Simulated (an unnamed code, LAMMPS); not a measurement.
**Site preference of S in place of O in 48Ga2O3-52ZnO (mol %) with crystalline order left by the classical run (93 atoms)**

At which site of 48Ga2O3-52ZnO (mol %) with crystalline order left by the classical run (93 atoms) does S in place of O cost least, and what about the site decides it?

Calculated with the unnamed code; Kohn-Sham DFT, RPBE, PAW (set soft_2), plane waves.

## Step 1: Starting point

The cell holds 93 atoms: 26 Ga, 14 Zn and 53 O. Cell: a = 10.019 Å, b = 10.019 Å, c = 10.019 Å, α = 90.0°, β = 90.0°, γ = 90.0°. 93 atoms (26 Fe, 14 Zn, 53 O) placed at random at 4.69 g/cm³, melted at 5000 K for 10 ps at fixed volume with the Morse and Coulomb pair potential with partial charges (Pedone, Malavasi, Menziani, Cormack and Segre, J. Phys. Chem. B 110, 11780 (2006)). Quenched from 5000 K to 300 K at 20 K/ps and fixed volume, held 10 ps at zero pressure, then minimised at fixed cell. Then Fe was replaced by Ga and the cell scaled by 1.005 (the potential has no terms for the new elements, so the cell is a start for a DFT relaxation).

Limits known from the start: The quench rate of 20 K/ps is orders of magnitude faster than experiment, which tends to freeze in extra defects. The starting topology of bonds comes from the classical model, and needn't be the one that DFT or experiment would give. Only the Γ point is sampled, in a cell whose shortest periodic width is 10 Å.

## Step 2: Single point at the start

A single point comes first, to see the forces before anything moves.

input.yaml

```yaml
crystal:
  lattice:
    - [10.01908, 0.0, 0.0]
    - [0.0, 10.01908, 0.0]
    - [0.0, 0.0, 10.01908]
  atoms:
    - { symbol: Ga, position: [0.46949, 0.22892, 0.96922] }
    - { symbol: Ga, position: [0.46245, 0.41015, 0.71366] }
    - { symbol: Ga, position: [0.65089, 0.05176, 0.40032] }
    - { symbol: Ga, position: [0.88898, 0.77662, 0.51971] }
    - { symbol: Ga, position: [0.12448, 0.96678, 0.51909] }
    - { symbol: Ga, position: [0.39433, 0.85584, 0.45417] }
    - { symbol: Ga, position: [0.20056, 0.0318, 0.07425] }
    - { symbol: Ga, position: [0.05606, 0.26724, 0.35473] }
    - { symbol: Ga, position: [0.39697, 0.6763, 0.7062] }
    - { symbol: Ga, position: [0.46077, 0.05325, 0.20096] }
    - { symbol: Ga, position: [0.93202, 0.00891, 0.30411] }
    - { symbol: Ga, position: [0.58387, 0.33478, 0.44693] }
    - { symbol: Ga, position: [0.83606, 0.8721, 0.81901] }
    - { symbol: Ga, position: [0.02032, 0.2519, 0.05462] }
    - { symbol: Ga, position: [0.58098, 0.14472, 0.69947] }
    - { symbol: Ga, position: [0.33686, 0.17036, 0.48109] }
    - { symbol: Ga, position: [0.70416, 0.5703, 0.71493] }
    - { symbol: Ga, position: [0.87482, 0.19828, 0.57037] }
    - { symbol: Ga, position: [0.11145, 0.76339, 0.74359] }
    - { symbol: Ga, position: [0.27979, 0.52521, 0.42116] }
    - { symbol: Ga, position: [0.33964, 0.9806, 0.73702] }
    - { symbol: Ga, position: [0.05871, 0.07228, 0.80108] }
    - { symbol: Ga, position: [0.7639, 0.72119, 0.1916] }
    - { symbol: Ga, position: [0.62345, 0.86681, 0.63285] }
    - { symbol: Ga, position: [0.73818, 0.31817, 0.16389] }
    - { symbol: Ga, position: [0.80866, 0.31986, 0.86377] }
    - { symbol: Zn, position: [0.78079, 0.03317, 0.05786] }
    - { symbol: Zn, position: [0.12697, 0.73849, 0.28757] }
    - { symbol: Zn, position: [0.89862, 0.49631, 0.36039] }
    - { symbol: Zn, position: [0.07694, 0.51109, 0.15591] }
    - { symbol: Zn, position: [0.57341, 0.52687, 0.0185] }
    - { symbol: Zn, position: [0.26071, 0.78348, 0.98719] }
    - { symbol: Zn, position: [0.23349, 0.47566, 0.93171] }
    - { symbol: Zn, position: [0.55023, 0.92635, 0.94071] }
    - { symbol: Zn, position: [0.44321, 0.76038, 0.2062] }
    - { symbol: Zn, position: [0.60982, 0.58197, 0.39114] }
    - { symbol: Zn, position: [0.01224, 0.4761, 0.64224] }
    - { symbol: Zn, position: [0.96274, 0.82456, 0.05017] }
    - { symbol: Zn, position: [0.37927, 0.36054, 0.20882] }
    - { symbol: Zn, position: [0.91316, 0.56472, 0.94615] }
    - { symbol: O, position: [0.93421, 0.64695, 0.13537] }
    - { symbol: O, position: [0.2708, 0.50528, 0.12341] }
    - { symbol: O, position: [0.62955, 0.29159, 0.80988] }
    - { symbol: O, position: [0.47422, 0.83698, 0.77971] }
    - { symbol: O, position: [0.53961, 0.57078, 0.81366] }
    - { symbol: O, position: [0.7626, 0.74495, 0.68187] }
    - { symbol: O, position: [0.44667, 0.09177, 0.83739] }
    - { symbol: O, position: [0.02657, 0.66339, 0.60598] }
    - { symbol: O, position: [0.83716, 0.89724, 0.19286] }
    - { symbol: O, position: [0.44846, 0.26244, 0.59938] }
    - { symbol: O, position: [0.37031, 0.36068, 0.86931] }
    - { symbol: O, position: [0.59308, 0.64823, 0.18017] }
    - { symbol: O, position: [0.33505, 0.17071, 0.1266] }
    - { symbol: O, position: [0.10019, 0.5517, 0.34973] }
    - { symbol: O, position: [0.7159, 0.8173, 0.96916] }
    - { symbol: O, position: [0.53307, 0.91214, 0.31481] }
    - { symbol: O, position: [0.24966, 0.65531, 0.84203] }
    - { symbol: O, position: [0.39158, 0.90108, 0.07669] }
    - { symbol: O, position: [0.93638, 0.98719, 0.93946] }
    - { symbol: O, position: [0.95263, 0.36026, 0.50089] }
    - { symbol: O, position: [0.76292, 0.93129, 0.48943] }
    - { symbol: O, position: [0.96716, 0.35715, 0.21584] }
    - { symbol: O, position: [0.00022, 0.11, 0.45887] }
    - { symbol: O, position: [0.26173, 0.83281, 0.61067] }
    - { symbol: O, position: [0.54567, 0.34532, 0.10239] }
    - { symbol: O, position: [0.77994, 0.13917, 0.2861] }
    - { symbol: O, position: [0.70085, 0.0014, 0.75443] }
    - { symbol: O, position: [0.92428, 0.20362, 0.74771] }
    - { symbol: O, position: [0.13834, 0.85186, 0.12542] }
    - { symbol: O, position: [0.48732, 0.00051, 0.57158] }
    - { symbol: O, position: [0.97319, 0.73362, 0.87316] }
    - { symbol: O, position: [0.79385, 0.66704, 0.38976] }
    - { symbol: O, position: [0.19958, 0.92091, 0.85648] }
    - { symbol: O, position: [0.27868, 0.00661, 0.39255] }
    - { symbol: O, position: [0.50357, 0.17555, 0.34982] }
    - { symbol: O, position: [0.83575, 0.21945, 0.02284] }
    - { symbol: O, position: [0.32389, 0.52532, 0.61202] }
    - { symbol: O, position: [0.59307, 0.07927, 0.06499] }
    [... 9 atom lines left out ...]
    - { symbol: O, position: [0.06201, 0.11507, 0.1989] }
    - { symbol: O, position: [0.99411, 0.92507, 0.67294] }
    - { symbol: O, position: [0.75811, 0.46664, 0.00562] }
    - { symbol: O, position: [0.62094, 0.46988, 0.58326] }
    - { symbol: O, position: [0.14054, 0.16197, 0.94283] }
    - { symbol: O, position: [0.69467, 0.1904, 0.54281] }
kpoints:
  mp_grid: { grid: [1, 1, 1] }
hamiltonian:
  xc: rpbe
scf:
  occupations: { method: fixed }
output:
  forces: true
```

The run is started by

```console
dft run input.yaml --threads 4 --pin off --max-ram 8192MiB --backend cpu --events-out ev --progress --plain --runs-dir out
```

Numbers of over 12 decimals in the logs are rounded to 6 here.

The log of the run:

```text
[...]
Pseudopotentials: kind: paw
Pseudopotential: Ga, paw, valence charge 13, recommended cutoff 420 eV (normal), Ga.paw
Pseudopotential: Zn, paw, valence charge 12, recommended cutoff 420 eV (normal), Zn.paw
Pseudopotential: O, paw, valence charge 6, recommended cutoff 420 eV (normal), O.paw
[...]
Crystal: 93 atoms, lattice volume = 1005.735 Å³
Basis set: ecut = 420 eV, 19597 PW (Γ), exchange–correlation on 144×144×144 points (8 copies of the dense FFT grid, shifted against one another)
Bands: 505, of which v1, the nominal top of the filled ones, is band 412 counted from 1 (411 counted from 0)
Symmetry: 1 space group operations
Space group: P1 (ITA 1), of the structure as read, at distance tolerance 1.0e-4 Å
k-points: 1
[...]
Initial density: superposition of atomic densities (neutral atoms: chi_scale 0, normalization atom), corrected by the library's trained network
Initial wavefunctions: pseudopotential atomic-orbital guess
[...]
SCF iter   1: F=—  HF=-175220.148352 eV  |F-HF|=—  |Δ(HF+E_count)|=         —  Δρ=6.84e-3  dr2=4.28e-1  ethr=1.77e-3  ⟨swp⟩=5.0  Hψ=1504  notcnv=0  defer=91
preconditioner: auto → Resta (q_TF=auto, 2.639 Å⁻¹)  ε∞=5.3  [insulator: Δε(μ)=1.026 eV  Ē_g=16.129 eV  n_scr=304 (ndim 8)  ℏωp=33.6 eV  f_vac=0.043  ε∞_Penn≈5.3]
[...]
SCF iter  11: F=—  HF=-175220.060821 eV  |F-HF|=—  |Δ(HF+E_count)|=   4.42e-7  Δρ=4.23e-6  dr2=1.57e-7  ethr=1.21e-11  ⟨swp⟩=4.0  Hψ=1687  notcnv=0
SCF iter  12: F=-175220.060821 eV  HF=-175220.060821 eV  |F-HF|=2.19e-8  |Δ(HF+E_count)|=   7.42e-8  Δρ=1.08e-6  dr2=1.75e-8  ethr=1.21e-11  ⟨swp⟩=4.0  Hψ=1555  notcnv=0
SCF 1 converged in 12 iterations: F = -175220.060821 eV  dr2 = 1.75e-8
[...]
SCF converged after 12 iterations
Free energy (F): -175220.060821 eV
Harris-Foulkes:  -175220.060821 eV  (|F-HF|=2.19e-8)
Internal energy: -175220.060821 eV  (E = F + TS)
E sigma→0 (E₀):  -175220.060821 eV
Fermi energy:    8.793990 eV
--- Per-component energies (eV) ---
[...]
Σ components = -175220.060821   (vs F -175220.060821, Δ=0.00e0)
--- Forces (eV/Å), atoms counted from 1 ---
  atom   1  Ga     0.18564090    -0.18622037    -0.41082843
  atom   2  Ga    -0.06002299     0.46750954     0.12408162
  atom   3  Ga     0.25217381    -0.35980942    -0.07925469
  atom   4  Ga    -0.39060978     0.30775622     0.01412073
[...]
atom  93  O     -0.28820954     0.43572500    -0.31625933
  max |Σ_I F_I| component: 2.36e-5 eV/Å
```

It took 9.8 s on 4 threads of Intel Xeon 6975P-C (Granite Rapids), shared host; peak memory 1.7 GiB; 33 s of CPU time.

In the SCF lines HF is the Harris–Foulkes energy and dr2 the Hartree energy of the density residual, in eV; the loop may stop once dr2 is under the threshold and the program's other checks hold. Hψ counts applications of the Hamiltonian.

The r.m.s. force at the start is 0.43 eV/Å.

## Step 3: Relaxation

The atoms are relaxed in the fixed cell, aiming at the force tolerance of the input.

input.yaml

```yaml
crystal:
  lattice:
    - [10.01908, 0.0, 0.0]
    - [0.0, 10.01908, 0.0]
    - [0.0, 0.0, 10.01908]
  atoms:
    [... the 93 atom lines of step 2 ...]
kpoints:
  mp_grid: { grid: [1, 1, 1] }
hamiltonian:
  xc: rpbe
scf:
  occupations: { method: fixed }
output:
  forces: true
relax:
  f_tol: 0.05
  max_steps: 120
```

The log of the run:

```text
[...]
Crystal: 93 atoms, lattice volume = 1005.735 Å³
Basis set: ecut = 420 eV, 19597 PW (Γ), exchange–correlation on 144×144×144 points (8 copies of the dense FFT grid, shifted against one another)
Bands: 505, of which v1, the nominal top of the filled ones, is band 412 counted from 1 (411 counted from 0)
Symmetry: 1 space group operations
[...]
k-points: 1
[...]
SCF iter   1: F=—  HF=-175220.148353 eV  |F-HF|=—  |Δ(HF+E_count)|=         —  Δρ=6.84e-3  dr2=4.28e-1  ethr=1.77e-3  ⟨swp⟩=5.0  Hψ=1504  notcnv=0  defer=91
[...]
SCF iter   6: F=—  HF=-175220.060742 eV  |F-HF|=—  |Δ(HF+E_count)|=   7.89e-4  Δρ=1.68e-4  dr2=2.52e-4  ethr=9.05e-8  ⟨swp⟩=2.0  Hψ=919  notcnv=0  defer=91
SCF iter   7: F=-175220.060807 eV  HF=-175220.060771 eV  |F-HF|=3.62e-5  |Δ(HF+E_count)|=   2.87e-5  Δρ=4.24e-5  dr2=2.44e-5  ethr=7.58e-9  ⟨swp⟩=3.0  Hψ=1704  notcnv=0
SCF 1 converged in 7 iterations: F = -175220.060807 eV  dr2 = 2.44e-5
[...]
relax step   1: F+E_penalty+E_count = -175220.06080684 eV  Δ(F+E_penalty+E_count) = +0.000e0 eV  max|allowed force component| = 1.284e0 eV/Å  Δτ_max = 0.0000 Å  (7 SCF iters, dr2 threshold 6.25e-5 eV, accepted)
[...]
relax step   2: F+E_penalty+E_count = -175221.52757528 eV  Δ(F+E_penalty+E_count) = -1.467e0 eV  max|allowed force component| = 8.055e-1 eV/Å  Δτ_max = 0.0993 Å  (7 SCF iters, dr2 threshold 1.00e-4 eV, accepted)
[...]
relax step   3: F+E_penalty+E_count = -175222.32697306 eV  Δ(F+E_penalty+E_count) = -7.994e-1 eV  max|allowed force component| = 4.325e-1 eV/Å  Δτ_max = 0.1644 Å  (7 SCF iters, dr2 threshold 4.06e-5 eV, accepted)
relax step   4: F+E_penalty+E_count = -175222.94118878 eV  Δ(F+E_penalty+E_count) = -6.142e-1 eV  max|allowed force component| = 1.859e-1 eV/Å  Δτ_max = 0.2000 Å  (8 SCF iters, dr2 threshold 5.39e-5 eV, accepted)
relax step   5: F+E_penalty+E_count = -175223.19345719 eV  Δ(F+E_penalty+E_count) = -2.523e-1 eV  max|allowed force component| = 1.711e-1 eV/Å  Δτ_max = 0.2000 Å  (8 SCF iters, dr2 threshold 6.39e-6 eV, accepted)
relax step   6: F+E_penalty+E_count = -175223.31012748 eV  Δ(F+E_penalty+E_count) = -1.167e-1 eV  max|allowed force component| = 1.552e-1 eV/Å  Δτ_max = 0.2000 Å  (8 SCF iters, dr2 threshold 5.41e-6 eV, accepted)
relax step   7: F+E_penalty+E_count = -175223.35332038 eV  Δ(F+E_penalty+E_count) = -4.319e-2 eV  max|allowed force component| = 3.307e-1 eV/Å  Δτ_max = 0.1929 Å  (7 SCF iters, dr2 threshold 1.98e-5 eV, accepted)
relax step   8: F+E_penalty+E_count = -175223.42758754 eV  Δ(F+E_penalty+E_count) = -7.427e-2 eV  max|allowed force component| = 1.246e-1 eV/Å  Δτ_max = 0.2000 Å  (7 SCF iters, dr2 threshold 8.99e-5 eV, accepted)
relax step   9: F+E_penalty+E_count = -175223.48236318 eV  Δ(F+E_penalty+E_count) = -5.478e-2 eV  max|allowed force component| = 2.092e-1 eV/Å  Δτ_max = 0.2000 Å  (11 SCF iters, accepted)
relax step  10: F+E_penalty+E_count = -175223.52747924 eV  Δ(F+E_penalty+E_count) = -4.512e-2 eV  max|allowed force component| = 3.681e-1 eV/Å  Δτ_max = 0.1952 Å  (8 SCF iters, dr2 threshold 6.22e-6 eV, accepted)
relax step  11: F+E_penalty+E_count = -175223.58034761 eV  Δ(F+E_penalty+E_count) = -5.287e-2 eV  max|allowed force component| = 1.107e-1 eV/Å  Δτ_max = 0.2000 Å  (8 SCF iters, dr2 threshold 1.00e-4 eV, accepted)
[...]
relax step  12: F+E_penalty+E_count = -175223.60757990 eV  Δ(F+E_penalty+E_count) = -2.723e-2 eV  max|allowed force component| = 3.756e-2 eV/Å  Δτ_max = 0.0790 Å  (10 SCF iters, accepted)
SCF converged after 10 iterations
Free energy (F): -175223.607580 eV
[...]
Internal energy: -175223.607580 eV  (E = F + TS)
E sigma→0 (E₀):  -175223.607580 eV
Fermi energy:    8.511307 eV
[...]
Σ components = -175223.607580   (vs F -175223.607580, Δ=0.00e0)
--- Forces (eV/Å), atoms counted from 1 ---
  atom   1  Ga     0.03756316    -0.03445661    -0.03390016
  atom   2  Ga     0.00378191     0.00306140    -0.02645873
  atom   3  Ga     0.01244237    -0.00250249     0.01380952
  atom   4  Ga     0.01188739     0.00536516     0.01740741
[...]
atom  93  O      0.00246091     0.00853026    -0.01540695
  max |Σ_I F_I| component: 6.93e-5 eV/Å
--- Relaxed structure (12 steps of the walk, 12 accepted, 0 SCFs on fresh bases) ---
  F+E_penalty+E_count = -175223.60757990 eV   max|allowed force component| = 3.756e-2 eV/Å
  atoms:
    - { symbol: Ga, position: [0.469243, 0.219295, 0.958867] }
    - { symbol: Ga, position: [0.431288, 0.405312, 0.720596] }
    - { symbol: Ga, position: [0.640939, 0.054541, 0.400839] }
    - { symbol: Ga, position: [0.883318, 0.779289, 0.518840] }
[...]
- { symbol: O, position: [0.705578, 0.192919, 0.546965] }
```

It took 74 s on 4 threads; peak memory 1.7 GiB.

The relaxation converged after 12 steps, 3.55 eV below its start, with a largest force component of 0.038 eV/Å.

(Part 1 of 4 ends here.)

[Logs are printed without paths, hosts, clocks, repeated set-up lines and the standing remarks that a program may print on its own settings, such as how far it seeks lower states.]

[Hosts, paths, dates, database ids (printed as entryN), source tags and the programs' standing remarks are cut or masked in the printed files.]
